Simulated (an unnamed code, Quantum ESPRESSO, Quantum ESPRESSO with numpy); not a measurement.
# RbCl: band edges in two programs, part 2 of 4

Aim: do two plane-wave programs agree on the gap, masses and deformation potentials of RbCl?

Quantum ESPRESSO 7.5 and the unnamed code; DFT LDA, scalar-relativistic, plane waves, PseudoDojo stringent norm-conserving pseudopotentials (the session's first sound run).

So far, gap on the ground-state mesh (eV): step 2 (ground state, Quantum ESPRESSO) 5.10.

## (3) Bands over the whole zone, Quantum ESPRESSO

Transport needs the bands over the whole zone. They are solved at fixed density on 18×18×18 points, with empty bands.

File nscf.in:

```
 &control
  verbosity = 'high'
    calculation='nscf',
    prefix='x',
    outdir='./tmp',
    pseudo_dir='./pseudo',
 /
 &system
  nbnd = 16
    ibrav=0,
    nat=2,
    ntyp=2,
    ecutwfc=56.0,
    occupations='fixed',
 /
 &electrons
  diago_full_acc = .true.
  diago_thr_init = 1.0d-9
    conv_thr=1.0d-12,
    mixing_beta=0.7,
    electron_maxstep=100,
 /
ATOMIC_SPECIES
 Rb     85.4678  Rb.upf
 Cl     35.4500  Cl.upf
CELL_PARAMETERS angstrom
     3.784861856    0.000000000    0.000000000
     0.000000000    3.784861856    0.000000000
     0.000000000    0.000000000    3.784861856
ATOMIC_POSITIONS crystal
 Rb     0.000000000   0.000000000   0.000000000
 Cl     0.500000000   0.500000000   0.500000000
K_POINTS automatic
 18 18 18 0 0 0
```

Run with:

```console
OMP_NUM_THREADS=1 mpirun -n 4 pw.x -nk 4 -in nscf.in > nscf.out
```

The log of the run:

```text
[banner, memory and clock lines left out]
Program PWSCF v.7.5

     Atomic positions and unit cell read from directory:
     ./tmp/x.save/

     Message from routine setup:
     using ibrav=0 with symmetry is DISCOURAGED, use correct ibrav instead

     G-vector sticks info

     bravais-lattice index     =            0
     lattice parameter (alat)  =       7.1524  a.u.
     unit-cell volume          =     365.8868 (a.u.)^3
     number of atoms/cell      =            2
     number of atomic types    =            2
     number of electrons       =        16.00
     number of Kohn-Sham states=           16
     kinetic-energy cutoff     =      56.0000  Ry
     charge density cutoff     =     224.0000  Ry
     Exchange-correlation= SLA  PW   NOGX NOGC
                           (   1   4   0   0   0   0   0)

     celldm(1)=   7.152352  celldm(2)=   0.000000  celldm(3)=   0.000000
     celldm(4)=   0.000000  celldm(5)=   0.000000  celldm(6)=   0.000000

     crystal axes: (cart. coord. in units of alat)
               a(1) = (   1.000000   0.000000   0.000000 )
               a(2) = (   0.000000   1.000000   0.000000 )
               a(3) = (   0.000000   0.000000   1.000000 )

     reciprocal axes: (cart. coord. in units 2 pi/alat)
               b(1) = (  1.000000  0.000000  0.000000 )
               b(2) = (  0.000000  1.000000  0.000000 )
               b(3) = (  0.000000  0.000000  1.000000 )

     PseudoPot. # 1 for Rb read from file:
     ./pseudo/Rb.upf
     Pseudo is Norm-conserving + core correction, Zval =  9.0
     Using radial grid of 2226 points,  6 beta functions with:
                l(1) =   0
                l(2) =   0
                l(3) =   1
                l(4) =   1
                l(5) =   2
                l(6) =   2

     PseudoPot. # 2 for Cl read from file:
     ./pseudo/Cl.upf
     Pseudo is Norm-conserving + core correction, Zval =  7.0
     Using radial grid of 1016 points,  6 beta functions with:
                l(1) =   0
                l(2) =   0
                l(3) =   1
                l(4) =   1
                l(5) =   2
                l(6) =   2

     atomic species   valence    mass     pseudopotential
     Rb                9.00    85.46780     Rb( 1.00)
     Cl                7.00    35.45000     Cl( 1.00)

     48 Sym. Ops., with inversion, found

   Cartesian axes

     site n.     atom                  positions (alat units)
         1        Rb     tau(   1) = (   0.0000000   0.0000000   0.0000000  )
         2        Cl     tau(   2) = (   0.5000000   0.5000000   0.5000000  )

   Crystallographic axes

     site n.     atom                  positions (cryst. coord.)
         1        Rb     tau(   1) = (  0.0000000  0.0000000  0.0000000  )
         2        Cl     tau(   2) = (  0.5000000  0.5000000  0.5000000  )

     number of k points=   220
                       cart. coord. in units 2pi/alat
        k(    1) = (   0.0000000   0.0000000   0.0000000), wk =   0.0003429
        k(    2) = (   0.0000000   0.0000000   0.0555556), wk =   0.0020576
        k(    3) = (   0.0000000   0.0000000   0.1111111), wk =   0.0020576
        k(    4) = (   0.0000000   0.0000000   0.1666667), wk =   0.0020576
        k(    5) = (   0.0000000   0.0000000   0.2222222), wk =   0.0020576
        k(    6) = (   0.0000000   0.0000000   0.2777778), wk =   0.0020576
        [...]

                       cryst. coord.
        k(    1) = (   0.0000000   0.0000000   0.0000000), wk =   0.0003429
        k(    2) = (   0.0000000   0.0000000   0.0555556), wk =   0.0020576
        k(    3) = (   0.0000000   0.0000000   0.1111111), wk =   0.0020576
        k(    4) = (   0.0000000   0.0000000   0.1666667), wk =   0.0020576
        k(    5) = (   0.0000000   0.0000000   0.2222222), wk =   0.0020576
        k(    6) = (   0.0000000   0.0000000   0.2777778), wk =   0.0020576
        [...]

     Dense  grid:    20719 G-vectors     FFT dimensions: (  36,  36,  36)

     The potential is recalculated from file :
     ./tmp/x.save/charge-density

     Starting wfcs are    9 randomized atomic wfcs +    7 random wfcs

     Band Structure Calculation
     Davidson diagonalization with overlap

     Computing kpt #:     1  of    55 on this pool

     Computing kpt #:     2  of    55 on this pool

     Computing kpt #:     3  of    55 on this pool

     Computing kpt #:     4  of    55 on this pool

     Computing kpt #:     5  of    55 on this pool

     Computing kpt #:     6  of    55 on this pool

     Computing kpt #:     7  of    55 on this pool

     Computing kpt #:     8  of    55 on this pool

     Computing kpt #:     9  of    55 on this pool

     Computing kpt #:    10  of    55 on this pool

     Computing kpt #:    11  of    55 on this pool

     Computing kpt #:    12  of    55 on this pool

     Computing kpt #:    13  of    55 on this pool

     Computing kpt #:    14  of    55 on this pool

     Computing kpt #:    15  of    55 on this pool

     Computing kpt #:    16  of    55 on this pool

[...]
Computing kpt #:    48  of    55 on this pool

     Computing kpt #:    49  of    55 on this pool

     Computing kpt #:    50  of    55 on this pool

     Computing kpt #:    51  of    55 on this pool

     Computing kpt #:    52  of    55 on this pool

     Computing kpt #:    53  of    55 on this pool

     Computing kpt #:    54  of    55 on this pool

     Computing kpt #:    55  of    55 on this pool

     ethr =  1.00E-09,  avg # of iterations = 40.9

     End of band structure calculation

          k = 0.0000 0.0000 0.0000 (  2553 PWs)   bands (ev):

   -20.8753  -9.0756  -4.7369  -4.7369  -4.7369   3.3669   3.3669   3.3669
     8.5409   9.2448   9.2448  14.6465  14.6465  14.6465  17.5966  17.5966

          k = 0.0000 0.0000 0.0556 (  2557 PWs)   bands (ev):

   -20.8735  -9.0774  -4.7467  -4.7336  -4.7336   3.2917   3.3612   3.3612
     8.6354   9.2727   9.3333  14.6205  14.6205  14.6700  17.3640  17.6484

          k = 0.0000 0.0000 0.1111 (  2581 PWs)   bands (ev):

   -20.8682  -9.0829  -4.7740  -4.7239  -4.7239   3.0875   3.3447   3.3447
     8.8992   9.3558   9.5903  14.5531  14.5531  14.7401  16.8034  17.8007

          k = 0.0000 0.0000 0.1667 (  2577 PWs)   bands (ev):

   -20.8601  -9.0920  -4.8133  -4.7089  -4.7089   2.8033   3.3191   3.3191
     9.2904   9.4928   9.9892  14.4690  14.4690  14.8545  16.1105  18.0392

     [... levels at further points cut ...]
          k =-0.5000-0.5000-0.5000 (  2512 PWs)   bands (ev):

   -20.7092  -8.6444  -5.1951  -5.1951  -5.1951   1.8716   1.8716   1.8716
    13.3178  13.3178  13.3178  13.5995  13.5995  13.5995  17.6613  17.6613

     highest occupied, lowest unoccupied level (ev):     3.4396    8.5409

     XML data file, pseudopotentials, collected wavefunctions
```

This step gave:

- gap on the band mesh: 5.101 eV

## (4) Effective masses, Quantum ESPRESSO

Central differences along 13 directions give the curvature at each extremum. Two step lengths are used, which the caption names.

bands.in, as its differences from nscf.in of step 3:

```diff
@@ -2,3 +2,3 @@
   verbosity = 'high'
-    calculation='nscf',
+    calculation='bands',
     prefix='x',
@@ -32,3 +32,12 @@
  Cl     0.500000000   0.500000000   0.500000000
-K_POINTS automatic
- 18 18 18 0 0 0
+K_POINTS crystal
+ 212
+   0.000000000  0.000000000  0.000000000 1
+   0.004819036  0.000000000  0.000000000 1
+   0.000000000  0.004819036  0.000000000 1
+   0.000000000  0.000000000  0.004819036 1
+   0.003407573  0.003407573  0.000000000 1
+   0.003407573 -0.003407573  0.000000000 1
+   0.003407573  0.000000000  0.003407573 1
+   0.003407573  0.000000000 -0.003407573 1
+      [... 204 more points cut here ...]
```

Run with:

```console
OMP_NUM_THREADS=1 mpirun -n 4 pw.x -nk 4 -in bands.in > bands.out
```

The log of the run:

```text
[banner, memory and clock lines left out]
Program PWSCF v.7.5

     Atomic positions and unit cell read from directory:
     ./tmp/x.save/

     Message from routine setup:
     using ibrav=0 with symmetry is DISCOURAGED, use correct ibrav instead

     G-vector sticks info

     bravais-lattice index     =            0
     lattice parameter (alat)  =       7.1524  a.u.
     unit-cell volume          =     365.8868 (a.u.)^3
     number of atoms/cell      =            2
     number of atomic types    =            2
     number of electrons       =        16.00
     number of Kohn-Sham states=           16
     kinetic-energy cutoff     =      56.0000  Ry
     charge density cutoff     =     224.0000  Ry
     Exchange-correlation= SLA  PW   NOGX NOGC
                           (   1   4   0   0   0   0   0)

     celldm(1)=   7.152352  celldm(2)=   0.000000  celldm(3)=   0.000000
     celldm(4)=   0.000000  celldm(5)=   0.000000  celldm(6)=   0.000000

     crystal axes: (cart. coord. in units of alat)
               a(1) = (   1.000000   0.000000   0.000000 )
               a(2) = (   0.000000   1.000000   0.000000 )
               a(3) = (   0.000000   0.000000   1.000000 )

     reciprocal axes: (cart. coord. in units 2 pi/alat)
               b(1) = (  1.000000  0.000000  0.000000 )
               b(2) = (  0.000000  1.000000  0.000000 )
               b(3) = (  0.000000  0.000000  1.000000 )

     PseudoPot. # 1 for Rb read from file:
     ./pseudo/Rb.upf
     Pseudo is Norm-conserving + core correction, Zval =  9.0
     Using radial grid of 2226 points,  6 beta functions with:
                l(1) =   0
                l(2) =   0
                l(3) =   1
                l(4) =   1
                l(5) =   2
                l(6) =   2

     PseudoPot. # 2 for Cl read from file:
     ./pseudo/Cl.upf
     Pseudo is Norm-conserving + core correction, Zval =  7.0
     Using radial grid of 1016 points,  6 beta functions with:
                l(1) =   0
                l(2) =   0
                l(3) =   1
                l(4) =   1
                l(5) =   2
                l(6) =   2

     atomic species   valence    mass     pseudopotential
     Rb                9.00    85.46780     Rb( 1.00)
     Cl                7.00    35.45000     Cl( 1.00)

     48 Sym. Ops., with inversion, found

   Cartesian axes

     site n.     atom                  positions (alat units)
         1        Rb     tau(   1) = (   0.0000000   0.0000000   0.0000000  )
         2        Cl     tau(   2) = (   0.5000000   0.5000000   0.5000000  )

   Crystallographic axes

     site n.     atom                  positions (cryst. coord.)
         1        Rb     tau(   1) = (  0.0000000  0.0000000  0.0000000  )
         2        Cl     tau(   2) = (  0.5000000  0.5000000  0.5000000  )

     number of k points=   212
                       cart. coord. in units 2pi/alat
        k(    1) = (   0.0000000   0.0000000   0.0000000), wk =   0.0094340
        k(    2) = (   0.0048190   0.0000000   0.0000000), wk =   0.0094340
        k(    3) = (   0.0000000   0.0048190   0.0000000), wk =   0.0094340
        k(    4) = (   0.0000000   0.0000000   0.0048190), wk =   0.0094340
        k(    5) = (   0.0034076   0.0034076   0.0000000), wk =   0.0094340
        k(    6) = (   0.0034076  -0.0034076   0.0000000), wk =   0.0094340
        [...]

                       cryst. coord.
        k(    1) = (   0.0000000   0.0000000   0.0000000), wk =   0.0094340
        k(    2) = (   0.0048190   0.0000000   0.0000000), wk =   0.0094340
        k(    3) = (   0.0000000   0.0048190   0.0000000), wk =   0.0094340
        k(    4) = (   0.0000000   0.0000000   0.0048190), wk =   0.0094340
        k(    5) = (   0.0034076   0.0034076   0.0000000), wk =   0.0094340
        k(    6) = (   0.0034076  -0.0034076   0.0000000), wk =   0.0094340
        [...]

     Dense  grid:    20719 G-vectors     FFT dimensions: (  36,  36,  36)

     The potential is recalculated from file :
     ./tmp/x.save/charge-density

     Starting wfcs are    9 randomized atomic wfcs +    7 random wfcs

     Band Structure Calculation
     Davidson diagonalization with overlap

     Computing kpt #:     1  of    53 on this pool

     Computing kpt #:     2  of    53 on this pool

     Computing kpt #:     3  of    53 on this pool

     Computing kpt #:     4  of    53 on this pool

     Computing kpt #:     5  of    53 on this pool

     Computing kpt #:     6  of    53 on this pool

     Computing kpt #:     7  of    53 on this pool

     Computing kpt #:     8  of    53 on this pool

     Computing kpt #:     9  of    53 on this pool

     Computing kpt #:    10  of    53 on this pool

     Computing kpt #:    11  of    53 on this pool

     Computing kpt #:    12  of    53 on this pool

     Computing kpt #:    13  of    53 on this pool

     Computing kpt #:    14  of    53 on this pool

     Computing kpt #:    15  of    53 on this pool

     Computing kpt #:    16  of    53 on this pool

[...]
Computing kpt #:    46  of    53 on this pool

     Computing kpt #:    47  of    53 on this pool

     Computing kpt #:    48  of    53 on this pool

     Computing kpt #:    49  of    53 on this pool

     Computing kpt #:    50  of    53 on this pool

     Computing kpt #:    51  of    53 on this pool

     Computing kpt #:    52  of    53 on this pool

     Computing kpt #:    53  of    53 on this pool

     ethr =  1.00E-09,  avg # of iterations = 32.6

     End of band structure calculation

          k = 0.0000 0.0000 0.0000 (  2553 PWs)   bands (ev):

   -20.8753  -9.0756  -4.7369  -4.7369  -4.7369   3.3669   3.3669   3.3669
     8.5409   9.2448   9.2448  14.6465  14.6465  14.6465  17.5966  17.5966

          k = 0.0048 0.0000 0.0000 (  2553 PWs)   bands (ev):

   -20.8753  -9.0756  -4.7370  -4.7369  -4.7369   3.3663   3.3668   3.3668
     8.5416   9.2450   9.2455  14.6463  14.6463  14.6466  17.5947  17.5970

          k = 0.0000 0.0048 0.0000 (  2553 PWs)   bands (ev):

   -20.8753  -9.0756  -4.7370  -4.7369  -4.7369   3.3663   3.3668   3.3668
     8.5416   9.2450   9.2455  14.6463  14.6463  14.6466  17.5947  17.5970

          k = 0.0000 0.0000 0.0048 (  2553 PWs)   bands (ev):

   -20.8753  -9.0756  -4.7370  -4.7369  -4.7369   3.3663   3.3668   3.3668
     8.5416   9.2450   9.2455  14.6463  14.6463  14.6466  17.5947  17.5970

     [... levels at further points cut ...]
          k = 0.0104-0.0104-0.0104 (  2553 PWs)   bands (ev):

   -20.8751  -9.0758  -4.7376  -4.7376  -4.7359   3.3608   3.3652   3.3652
     8.5511   9.2510   9.2510  14.6411  14.6411  14.6540  17.5863  17.5863

     XML data file, pseudopotentials, collected wavefunctions
```

Hardware: 4 MPI ranks.

This step gave:

```
gap                             : 5.101 eV
least direct gap at the extrema : 5.174 eV
```

Principal masses from central differences at 0.008 and 0.03 1/Å; none where several bands meet, where no mass tensor could be fitted or where the gap at the point is too small for a parabola; 0.04 and 0.08 1/Å away from Γ, extrapolated to zero step, since the plane-wave count jumps with k. Band extrema:

| band | point | k1 | k2 | k3 | valleys in the zone | degeneracy | E - E_VBM (eV) | direct gap there (eV) | m1 (m_e) | m2 (m_e) | m3 (m_e) | DOS mass of one valley (m_e) | conductivity mass (m_e) | non-parabolicity (1/eV) |
| --- | --- | --- | --- | --- | --- | --- | --- | --- | --- | --- | --- | --- | --- | --- |
| conduction | Γ | 0 | 0 | 0 | 1 | 1 | 5.101 | 5.174 | 0.336 | 0.336 | 0.336 | 0.336 | 0.336 | - |
| conduction | M | 0 | -0.5 | -0.5 | 3 | 1 | 5.944 | 5.944 | 0.378 | 0.603 | 0.603 | 0.516 | 0.503 | - |
| valence | M | 0 | -0.5 | -0.5 | 3 | 1 | 0 | 5.944 | 0.515 | 3.67 | 3.67 | 1.91 | 1.21 | - |
| valence | Γ | 0 | 0 | 0 | 1 | 3 | -0.0728 | 5.174 | - | - | - | - | - | - |

Cartesian directions of the cell. Directional masses, by row:

| band | point | branch from the edge | offset from the edge (eV) | m along 100 (m_e) | m along 010 (m_e) | m along 001 (m_e) | m along 110 (m_e) | m along 101 (m_e) | m along 011 (m_e) | m along 111 (m_e) |
| --- | --- | --- | --- | --- | --- | --- | --- | --- | --- | --- |
| conduction | Γ | 1 | 0 | 0.336 | 0.336 | 0.336 | 0.336 | 0.336 | 0.336 | 0.336 |
| conduction | M | 1 | 0 | 0.378 | 0.603 | 0.603 | 0.465 | 0.465 | 0.603 | 0.503 |
| valence | M | 1 | 0 | 0.515 | 3.67 | 3.67 | 0.903 | 0.903 | 3.66 | 1.21 |
| valence | Γ | 1 | 0 | 5.66 | 5.66 | 5.66 | 5.67 | 5.67 | 5.67 | 2.07 |
| valence | Γ | 2 | 0 | 5.66 | 5.66 | 5.66 | 1.58 | 1.58 | 1.58 | 2.07 |
| valence | Γ | 3 | 0 | 0.42 | 0.42 | 0.42 | 0.52 | 0.52 | 0.52 | 0.565 |

The refined gap is 5.101 eV, within a few meV of the value on the ground-state mesh.

## (5) Transport from the interpolated bands, Quantum ESPRESSO

Boltzmann transport with one relaxation time: doping only moves the chemical potential, and τ drops out of the Seebeck and Hall coefficients.

This step: DFT LDA, scalar-relativistic, plane waves, PseudoDojo stringent norm-conserving pseudopotentials (Quantum ESPRESSO with numpy post-processing).

This step gave:

| Item | Value |
| --- | --- |
| hole density-of-states mass at 300 K | 4.81 m_e, all valleys |
| electron density-of-states mass at 300 K | 0.341 m_e, all valleys; rough where light |
| gap used | 5.101 eV |

Mean of the diagonal. Table of Seebeck coefficient by n-type doping:

| n-type doping (cm^-3) | 300 K (μV/K) | 600 K (μV/K) | 900 K (μV/K) |
| --- | --- | --- | --- |
| 1.0e17 | -553 | -643 | -697 |
| 1.0e18 | -356 | -446 | -499 |
| 3.0e18 | -264 | -352 | -405 |
| 1.0e19 | -170 | -252 | -303 |
| 3.0e19 | -99.4 | -167 | -214 |
| 1.0e20 | -47.8 | -91.4 | -129 |
| 3.0e20 | -24.1 | -48.2 | -75.6 |
| 1.0e21 | -25.9 | -51.7 | -76 |

Mean of the diagonal. Table of Seebeck coefficient by p-type doping:

| p-type doping (cm^-3) | 300 K (μV/K) | 600 K (μV/K) | 900 K (μV/K) |
| --- | --- | --- | --- |
| 1.0e17 | 913 | 1045 | 1098 |
| 1.0e18 | 714 | 846 | 900 |
| 3.0e18 | 620 | 752 | 805 |
| 1.0e19 | 516 | 648 | 701 |
| 3.0e19 | 423 | 554 | 607 |
| 1.0e20 | 323 | 451 | 503 |
| 3.0e20 | 240 | 359 | 409 |
| 1.0e21 | 166 | 262 | 308 |

Settings: bands on 18×18×18 points, 1452 star functions (5 a point), sums on 105×105×105; no shift of the gap.

[end of part 2 of 4]

[Launcher and loader lines and one remark on files are left out of these logs.]

[Logs are printed without paths, hosts, clocks, repeated set-up lines and the standing remarks that a program may print on its own settings, such as how far it seeks lower states.]

[Hosts, paths, dates, database ids (printed as entryN), source tags and the programs' standing remarks are cut or masked in the printed files.]
